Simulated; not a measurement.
**Na_i (8-fold void) (+1) in a 54-atom cell of NaI (Fm-3m)**

One charge state (+1) of a self-interstitial in NaI (Fm-3m), run in a cell of 54 host atoms with 1 Na put in.

Method: plane-wave PAW DFT, PBEsol; relaxation and single points of a defect supercell at fixed charge in a uniform background.

## (1) The starting structure

The cell holds 55 atoms: 28 Na and 27 I. Cell: a = 13.582 Å, b = 13.582 Å, c = 13.582 Å, α = 60.0°, β = 60.0°, γ = 60.0°. It derives from NaI (space group Fm-3m). Nearest the centre at fractional (0.750, 0.083, 0.750): Na55 at 0.00 Å, I54 at 2.77 Å, Na41 at 2.77 Å, Na5 at 2.77 Å, I24 at 2.77 Å, I40 at 2.77 Å, Na37 at 2.77 Å, I42 at 2.77 Å. The cell carries charge +1.

Structure file:

```xyz
55
Lattice="0.0000 9.6039 9.6039 9.6039 0.0000 9.6039 9.6039 9.6039 0.0000" Properties=species:S:1:pos:R:3 pbc="T T T"
Na    0.0000    0.0000    0.0000
I     3.2013    3.2013    3.2013
Na    3.2013    3.2013    0.0000
I     6.4026    6.4026    3.2013
Na    6.4026    6.4026    0.0000
I     9.6039    9.6039    3.2013
Na    3.2013    0.0000    3.2013
I     6.4026    3.2013    6.4026
Na    6.4026    3.2013    3.2013
I     9.6039    6.4026    6.4026
Na    9.6039    6.4026    3.2013
I    12.8052    9.6039    6.4026
Na    6.4026    0.0000    6.4026
I     9.6039    3.2013    9.6039
Na    9.6039    3.2013    6.4026
I    12.8052    6.4026    9.6039
Na   12.8052    6.4026    6.4026
I    16.0065    9.6039    9.6039
Na    0.0000    3.2013    3.2013
I     3.2013    6.4026    6.4026
Na    3.2013    6.4026    3.2013
I     6.4026    9.6039    6.4026
Na    6.4026    9.6039    3.2013
I     9.6039   12.8052    6.4026
Na    3.2013    3.2013    6.4026
I     6.4026    6.4026    9.6039
Na    6.4026    6.4026    6.4026
I     9.6039    9.6039    9.6039
Na    9.6039    9.6039    6.4026
I    12.8052   12.8052    9.6039
Na    6.4026    3.2013    9.6039
I     9.6039    6.4026   12.8052
Na    9.6039    6.4026    9.6039
I    12.8052    9.6039   12.8052
Na   12.8052    9.6039    9.6039
I    16.0065   12.8052   12.8052
Na    0.0000    6.4026    6.4026
I     3.2013    9.6039    9.6039
Na    3.2013    9.6039    6.4026
I     6.4026   12.8052    9.6039
Na    6.4026   12.8052    6.4026
I     9.6039   16.0065    9.6039
Na    3.2013    6.4026    9.6039
I     6.4026    9.6039   12.8052
Na    6.4026    9.6039    9.6039
I     9.6039   12.8052   12.8052
Na    9.6039   12.8052    9.6039
I    12.8052   16.0065   12.8052
Na    6.4026    6.4026   12.8052
I     9.6039    9.6039   16.0065
Na    9.6039    9.6039   12.8052
I    12.8052   12.8052   16.0065
Na   12.8052   12.8052   12.8052
I    16.0065   16.0065   16.0065
Na    8.0033   14.4059    8.0033
```

Screening for the image-charge correction: ε∞ = 3.48, ε0 = 7.34, from a response run on this crystal (DFPT, PBEsol) at that run's own cell.

The cell's shortest repeat is 13.6 Å.

## (2) Relaxation, PBEsol

Random displacements of about 0.05 Å break the site symmetry at the start, so that the relaxation can reach a distorted minimum if there is one. Forces are taken at one point at (¼, ¼, ¼). The cell holds 1 electron fewer than the neutral one, with a uniform background that keeps it neutral on the whole.

File qp1.relax/input.yaml:

```yaml
crystal:
  lattice:
    - [0.0, 3.20130261, 3.20130261]
    - [3.20130261, 0.0, 3.20130261]
    - [3.20130261, 3.20130261, 0.0]
  atoms:
    - { symbol: Na, position: [0.0, 0.0, 0.0] }
    - { symbol: I, position: [0.5, 0.5, 0.5] }
  supercell: [3, 3, 3]
  defects: [{ interstitial: { symbol: Na, position: [0.75, 0.083333, 0.75] } }]
total_charge: 1
basis:
  ecutwfc: 420
  xc_grid: 2
hamiltonian:
  xc: pbesol
  pseudopotentials: { kind: paw, paw: { folder: soft_1 }, xc_functional: pbe }
kpoints:
  mp_grid: { grid: [1, 1, 1], shift: [0.25, 0.25, 0.25] }
scf:
  occupations: { method: fixed }
  max_iter: 100
output:
  forces: true
  charged_corrections: { epsilon: 3.48, static_epsilon: 7.34 }
relax:
  f_tol: 0.02
  max_steps: 80
  random_displacement: { amplitude: 0.05, seed: 5501 }
checkpoint:
  write: "../qp1.relax.run"
  compress: false
  write_wavefunctions: true
  write_every: 100000
```

The run is started by

```sh
$ dft run input.yaml --threads 4 --pin off --max-ram 15073MiB --backend cpu --events-out ev --progress --plain --runs-dir out
```

Numbers of over 12 decimals in the logs are rounded to 6 here.

Output:

```text
[... repeated set-up lines and file paths are left out, and long positions are rounded to six places ...]
Engine: dft, aarch64-unknown-linux-gnu
Pseudopotentials: kind: paw
Pseudopotential: Na, paw, valence charge 9, recommended cutoff 420 eV (normal), soft_1/Na.paw
Pseudopotential: I, paw, valence charge 17, recommended cutoff 420 eV (normal), soft_1/I.paw
Functional definition: PBEsol
  exchange = pbesol_x
  correlation = pbesol_c
Crystal: 55 atoms, lattice volume = 1771.634 Å³
Basis set: ecut = 420 eV, 34621 PW (Γ), exchange–correlation on 192×192×192 points (8 copies of the dense FFT grid, shifted against one another)
Bands: 426, of which v1, the nominal top of the filled ones, is band 355 counted from 1 (354 counted from 0)
Symmetry: 1 space group operations
k-points: 1
Non-local potential: Na, projectors of the file, l = 0: 3, l = 1: 2, l = 2: 1
Non-local potential: I, projectors of the file, l = 0: 2, l = 1: 2, l = 2: 2, l = 3: 1
PAW form: soft (Blöchl's): semilocal exchange-correlation on the pseudo side does not see the compensation charge
PAW frozen core: Na, regenerated for the run's functional, and the local potential with it (the file was generated under x = pbe(κ = 0.804, μ = 0.219515), c = pbe(β = 0.066725))
PAW frozen core: I, regenerated for the run's functional, and the local potential with it (the file was generated under x = pbe(κ = 0.804, μ = 0.219515), c = pbe(β = 0.066725))
PAW one-centre angular grid: Na, 110 points (default); XC on 64 Gauss nodes
PAW one-centre angular grid: I, 590 points (default); XC on 64 Gauss nodes
Initial density: superposition of atomic densities (chi_scale 0.1, normalization cell, long waves kept (reshape's long-wave potential 0.21 eV rms))
Initial wavefunctions: pseudopotential atomic-orbital guess
Functional: x = pbesol(κ = 0.804, μ = 0.123457), c = pbesol(β = 0.046)
SCF iter   1: F=—  HF=-242104.865046 eV  |F-HF|=—  |Δ(HF+E_count)|=         —  Δρ=6.36e-2  dr2=7.21e1  ethr=3.10e-3  ⟨swp⟩=5.0  Hψ=1227  notcnv=0  defer=69
preconditioner: auto → Resta (q_TF=auto, 2.343 Å⁻¹)  ε∞=3.0  [insulator: Δε(μ)=2.442 eV  Ē_g=9.214 eV  n_scr=386 (ndim 8)  ℏωp=13.0 eV  f_vac=0.004  ε∞_Penn≈3.0]
SCF iter   2: F=—  HF=-242075.296528 eV  |F-HF|=—  |Δ(HF+E_count)|=    2.96e1  Δρ=2.11e-2  dr2=1.08e1  ethr=3.10e-3  ⟨swp⟩=4.0  Hψ=842  notcnv=0  defer=66
SCF iter   3: F=—  HF=-242071.021169 eV  |F-HF|=—  |Δ(HF+E_count)|=    4.28e0  Δρ=6.10e-3  dr2=9.55e-1  ethr=1.52e-3  ⟨swp⟩=3.0  Hψ=674  notcnv=0  defer=67
SCF iter   4: F=—  HF=-242070.751244 eV  |F-HF|=—  |Δ(HF+E_count)|=   2.70e-1  Δρ=1.17e-3  dr2=4.69e-2  ethr=1.35e-4  ⟨swp⟩=4.0  Hψ=704  notcnv=0  defer=69
SCF iter   5: F=—  HF=-242070.755142 eV  |F-HF|=—  |Δ(HF+E_count)|=   3.90e-3  Δρ=4.97e-4  dr2=4.61e-3  ethr=6.60e-6  ⟨swp⟩=4.0  Hψ=542  notcnv=0  defer=69
SCF iter   6: F=—  HF=-242070.754491 eV  |F-HF|=—  |Δ(HF+E_count)|=   6.52e-4  Δρ=1.09e-4  dr2=2.74e-4  ethr=6.49e-7  ⟨swp⟩=2.0  Hψ=778  notcnv=0  defer=69
SCF iter   7: F=—  HF=-242070.754917 eV  |F-HF|=—  |Δ(HF+E_count)|=   4.26e-4  Δρ=2.53e-5  dr2=1.14e-5  ethr=3.86e-8  ⟨swp⟩=2.0  Hψ=715  notcnv=0  defer=69
SCF iter   8: F=-242070.754933 eV  HF=-242070.754932 eV  |F-HF|=2.96e-7  |Δ(HF+E_count)|=   1.56e-5  Δρ=8.95e-6  dr2=1.16e-6  ethr=1.41e-9  ⟨swp⟩=4.0  Hψ=1332  notcnv=0
SCF 1 converged in 8 iterations: F = -242070.754933 eV  dr2 = 1.16e-6
  greatest PAW one-centre occupation: 0.999 electrons in one spin orbital (limit 2), on the Na atom at site 54 (counted from 0), in its partial waves of l = 0
relax step   1: F+E_penalty+E_count = -242070.75493274 eV  Δ(F+E_penalty+E_count) = +0.000e0 eV  max|allowed force component| = 6.097e-1 eV/Å  Δτ_max = 0.0000 Å  (8 SCF iters, dr2 threshold 1.00e-5 eV, accepted)
[... the SCF cycles and remarks between the steps are left out from here to the last step ...]
relax step   2: F+E_penalty+E_count = -242071.42119034 eV  Δ(F+E_penalty+E_count) = -6.663e-1 eV  max|allowed force component| = 3.232e-1 eV/Å  Δτ_max = 0.1668 Å  (5 SCF iters, dr2 threshold 2.32e-5 eV, accepted)
relax step   3: F+E_penalty+E_count = -242071.64418466 eV  Δ(F+E_penalty+E_count) = -2.230e-1 eV  max|allowed force component| = 8.788e-2 eV/Å  Δτ_max = 0.2000 Å  (6 SCF iters, dr2 threshold 6.53e-6 eV, accepted)
relax step   4: F+E_penalty+E_count = -242071.67327796 eV  Δ(F+E_penalty+E_count) = -2.909e-2 eV  max|allowed force component| = 1.442e-2 eV/Å  Δτ_max = 0.0880 Å  (6 SCF iters, dr2 threshold 5.71e-7 eV, accepted)
iter 1 solved again at ethr=4.28e-11 eV; its pass at ethr=3.10e-3 eV (dr2=3.04e-7 eV) is discarded
SCF iter   1: F=—  HF=-242071.673201 eV  |F-HF|=—  |Δ(HF+E_count)|=         —  Δρ=3.87e-6  dr2=3.04e-7  ethr=4.28e-11  ⟨swp⟩=1.0  Hψ=1116  notcnv=0  defer=69
SCF iter   2: F=—  HF=-242071.673278 eV  |F-HF|=—  |Δ(HF+E_count)|=   7.70e-5  Δρ=2.31e-6  dr2=1.17e-7  ethr=4.28e-11  ⟨swp⟩=2.0  Hψ=715  notcnv=0  defer=69
SCF iter   3: F=-242071.673278 eV  HF=-242071.673278 eV  |F-HF|=4.13e-9  |Δ(HF+E_count)|=   1.13e-7  Δρ=5.52e-7  dr2=9.54e-9  ethr=1.41e-11  ⟨swp⟩=4.0  Hψ=1303  notcnv=0
SCF 5 converged in 3 iterations: F = -242071.673278 eV  dr2 = 9.54e-9
relax step   5: F+E_penalty+E_count = -242071.67327802 eV  Δ(F+E_penalty+E_count) = -5.827e-8 eV  max|allowed force component| = 1.436e-2 eV/Å  Δτ_max = 0.0000 Å  (3 SCF iters, accepted)
NSCF: frozen V_eff on 1 k-points
the band table was solved once a step of the walk had ended and its energy, with any forces and stress, was formed, with the checks that follow a solve (1924 applications of the Hamiltonian). They found nothing against the state; [...]
SCF converged after 3 iterations
Free energy (F): -242071.673278 eV
Harris-Foulkes:  -242071.673278 eV  (|F-HF|=4.13e-9)
Internal energy: -242071.673278 eV  (E = F + TS)
E sigma→0 (E₀):  -242071.673278 eV
Fermi energy:    3.349473 eV
--- Per-component energies (eV) ---
  E_band       = -16526.186325
  E_kinetic    = 7487.834730
  E_local      = -99599.055019  (includes V_loc(G=0)·N_el)
  E_nonlocal   = 11012.876964
  E_hartree    = 40285.839817
  E_xc         = -3912.575405
  E_vxc        = -4312.472811  (∫ρ·V_xc dr)
  E_paw        = -134979.730757  (= ΣΔE_a)
  E_vpaw       = -11686.982742  (= ΣTr[D̂ρ^β])
  E_aug_tail   = -0.066025  (compensation charges beyond the density's cutoff)
  E_ewald      = -62379.456679
  E_core_change = 12.659095  (= ΣΔE_core)
  E_smearing   = -0.000000  (= −TS)
  E_closure    = 0.000000  (closes the sum)
  E_deformation_potential = 10.636463  (in the stress; not in F)
  Σ components = -242071.673278   (vs F -242071.673278, Δ=0.00e0)
--- Forces (eV/Å), atoms counted from 1 ---
  atom   1  Na     0.00002301     0.00024701     0.00052882
  atom   2  I      0.00161113     0.00081595    -0.00039392
  [... 2 atoms left out ...]
  atom   5  Na    -0.01144914     0.01037976     0.00901743
  [... 18 atoms left out ...]
  atom  24  I     -0.00386212     0.00519933     0.00579041
  [... 11 atoms left out ...]
  atom  36  I     -0.00062374     0.00021580     0.00047110
  atom  37  Na     0.01230646     0.01130378    -0.01241965
  [... 2 atoms left out ...]
  atom  40  I      0.00449987     0.00533238    -0.00425454
  atom  41  Na    -0.01435853    -0.01329819    -0.01292117
  atom  42  I     -0.00166181    -0.00429043    -0.00277303
  [... 4 atoms left out ...]
  atom  47  Na     0.01095522    -0.01214751     0.01210928
  [... 6 atoms left out ...]
  atom  54  I      0.00544784    -0.00562396     0.00763043
  atom  55  Na     0.00031877    -0.00088072    -0.00195790
  max |Σ_I F_I| component: 1.15e-5 eV/Å
--- Charged-cell corrections in eV (Makov–Payne, q = +1.000 e, ε = 7.340) ---
  F (periodic)     = -242071.673278  (uncorrected; the corrections below are reported, never added to it)
  E_corr1          = +0.234139  (monopole, q²α_M/2εL)
  F Makov-Payne    = -242071.439139  (F + E_corr1; no measured alignment; for a localised charge, not one spread in a band: unchecked)
  no potential alignment in this run, which stands beside a crystal: run the host's input off dft write-host-input, and read the two finished runs by dft place-levels (neither reads a slab, a wire or a sheet, whose cell leaves a vacuum)
--- Band table (eV) ---
  k-point 0: bands = ["-47.1732", "-47.0530", "-47.0506", "-47.0502", [... 418 left out ...] "11.2779", "11.2790", "11.3068", "11.3124"]
--- Relaxed structure (5 steps of the walk, 5 accepted, 0 SCFs on fresh bases) ---
  F+E_penalty+E_count = -242071.67327802 eV   max|allowed force component| = 1.436e-2 eV/Å
  atoms:
    - { symbol: Na, position: [0.003407, -0.002221, 0.003663] }
    - { symbol: I, position: [0.167115, 0.166339, 0.166806] }
    [... 2 atoms left out ...]
    - { symbol: Na, position: [0.037508, -0.011978, 0.654197] }
    [... 18 atoms left out ...]
    - { symbol: I, position: [0.491595, 0.169212, 0.835951] }
    [... 11 atoms left out ...]
    - { symbol: I, position: [0.496901, 0.830241, 0.837141] }
    - { symbol: Na, position: [0.654456, -0.012386, 0.036916] }
    [... 2 atoms left out ...]
    - { symbol: I, position: [0.836217, 0.169501, 0.491244] }
    - { symbol: Na, position: [0.654057, -0.012077, 0.654849] }
    - { symbol: I, position: [0.836797, 0.169722, 0.836455] }
    [... 4 atoms left out ...]
    - { symbol: Na, position: [0.654115, 0.370186, 0.654578] }
    [... 6 atoms left out ...]
    - { symbol: I, position: [0.836011, 0.824362, 0.836440] }
    - { symbol: Na, position: [0.750628, 0.083239, 0.750073] }
```

The job ended after 2.4 min (4 threads of Arm Neoverse V2, shared host; peak memory 4 GiB; 9.1 min of CPU time).

Relaxation path:

```
step  energy less that of the first step (eV)  largest force component (eV/Å)
   1                                   0.0000                          0.6097
   2                                  -0.6663                          0.3232
   3                                  -0.8893                          0.0879
   4                                  -0.9183                          0.0144
   5                                  -0.9183                          0.0144
```

The atoms that moved most (Å, from the sites as typed, ahead of the random displacement):

```
atom      dx      dy      dz  length
 Na5  -0.235   0.240   0.245   0.416
Na37   0.235   0.237  -0.237   0.409
Na47   0.237  -0.237   0.233   0.408
Na41  -0.230  -0.235  -0.237   0.406
 I42   0.059   0.063   0.062   0.106
 I54  -0.057   0.055  -0.061   0.100
 I40  -0.057  -0.057   0.055   0.098
 I24   0.049  -0.056  -0.057   0.094
```

The largest force component ends at 0.0144 eV/Å, within the tolerance of 0.02 eV/Å. The energy fell by 0.92 eV, counted from the randomly displaced start.

Neighbours of Na55 at the end:

```
atom  distance (Å)
 I40         2.870
 I54         2.871
 I24         2.873
 I42         2.873
Na37         3.181
 Na5         3.181
Na47         3.182
Na41         3.184
```

(Part 1 of 2 ends here.)

[Logs are printed without paths, hosts, clocks, repeated set-up lines and the standing remarks that a program may print on its own settings, such as how far it seeks lower states.]

[Hosts, paths, dates, database ids (printed as entryN), source tags and the programs' standing remarks are cut or masked in the printed files.]

[A defect's name tells the site on which it was built; relaxed atoms can leave that site.]

[For some hosts the program warned that the k-mesh of the response run may be too coarse for force constants and the static dielectric constant; such warnings are not shown here.]
